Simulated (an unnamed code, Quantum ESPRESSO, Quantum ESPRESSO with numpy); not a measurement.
## ScF3: Seebeck coefficient, 300 K against p-type doping, fitted and tested on a withheld row

System: ScF3, 1 Sc and 3 F in the cell, space group Pm-3m. Cell as run: a = 3.970, b = 3.970, c = 3.970 Å, angles 90.0, 90.0, 90.0°, 4 atoms.

Method: DFT LDA, scalar-relativistic, plane waves, PseudoDojo norm-conserving pseudopotentials (Quantum ESPRESSO 7.5 and the unnamed code). Semilocal functionals usually give gaps that are too small, and light masses that are too light along with them. Without spin–orbit coupling the valence top is threefold; the coupling would split off one band and change the heavy-hole masses.

Boltzmann transport in rigid bands with a constant relaxation time, without phonon drag. Mean of the diagonal.

Results; the value marked ? is withheld:

| p-type doping (cm⁻³) | Seebeck coefficient, 300 K (μV/K) |
| --- | --- |
| 1.000e17 | 1018.0 |
| 1.000e18 | 819.6 |
| 3.000e18 | 724.9 |
| 1.000e19 | 621.2 |
| 3.000e19 | 526.5 |
| 1.000e20 | 422.8 |
| 3.000e20 | ? |
| 1.000e21 | 224.7 |

**Question.** What Seebeck coefficient, 300 K should the row at p-type doping = 3.000e20 cm⁻³ hold? Fit a suitable law to the other rows.

**Law.** For a non-degenerate semiconductor the Seebeck coefficient moves by (k/e) ln 10 = 198 μV/K for each decade of carriers, a straight line in log10 n. Only rows with |S| over 200 μV/K (a picked bound, near the onset of degeneracy) and past any maximum of |S| are used. In symbols, S = c0 + c1 log10 n, with Seebeck coefficient, 300 K in μV/K.

**Fit.** Least squares on 7 rows: the means are 18.9934 for log10 n and 622.529 for the value; the sums about the means are Sxx = 10.5008 and Sxy = -2082.75. So c1 = Sxy/Sxx = -198.342 and c0 = 622.529 − c1 × 18.9934 = 4389.73.

| p-type doping (cm⁻³) | log10 n | computed | fit | computed − fit |
| --- | --- | --- | --- | --- |
| 1.000e17 | 17 | 1018.0 | 1017.92 | 0.08 |
| 1.000e18 | 18 | 819.6 | 819.57 | 0.03 |
| 3.000e18 | 18.477 | 724.9 | 724.96 | -0.06 |
| 1.000e19 | 19 | 621.2 | 621.23 | -0.03 |
| 3.000e19 | 19.477 | 526.5 | 526.62 | -0.12 |
| 1.000e20 | 20 | 422.8 | 422.89 | -0.09 |
| 1.000e21 | 21 | 224.7 | 224.55 | 0.15 |

The slope is -198 μV/K a decade, 100 % of the non-degenerate 198.

**Prediction.** At p-type doping = 3.000e20 cm⁻³, log10 n = 20.477, so the law predicts 328.28 μV/K. The computed value is 328.1 μV/K, 0.18 below the prediction (0.1 % of it). The row lies between fitted rows, so this is an interpolation. The miss is 2 times the rms residual of the fit, 0.09.

Measured cost of this study's runs, whether or not they are used above (Quantum ESPRESSO's pw.x, LDA, ScF3, 4 atoms, cutoff 84 Ry), all on 4 MPI ranks of Intel Xeon Platinum 8559C (Emerald Rapids), shared host:

| run | k-mesh | dense mesh | runs | wall time |
| --- | --- | --- | --- | --- |
| SCF | 4×4×4 | – | 1 | 4.8 s |
| cell relaxation | 6×6×6 | – | 1 | 49 s |
| SCF | 6×6×6 | – | 1 | 13 s |
| states at fixed density | 14×14×14 | 14×14×14 | 1 | 27 s |
| bands at fixed density | – | – | 2 | 14 to 38 s each |

Each time is that of one step. Some steps read the files of earlier runs, which need not all be listed here.

[Hosts, paths, dates, database ids (printed as entryN), source tags and the programs' standing remarks are cut or masked in the printed files.]
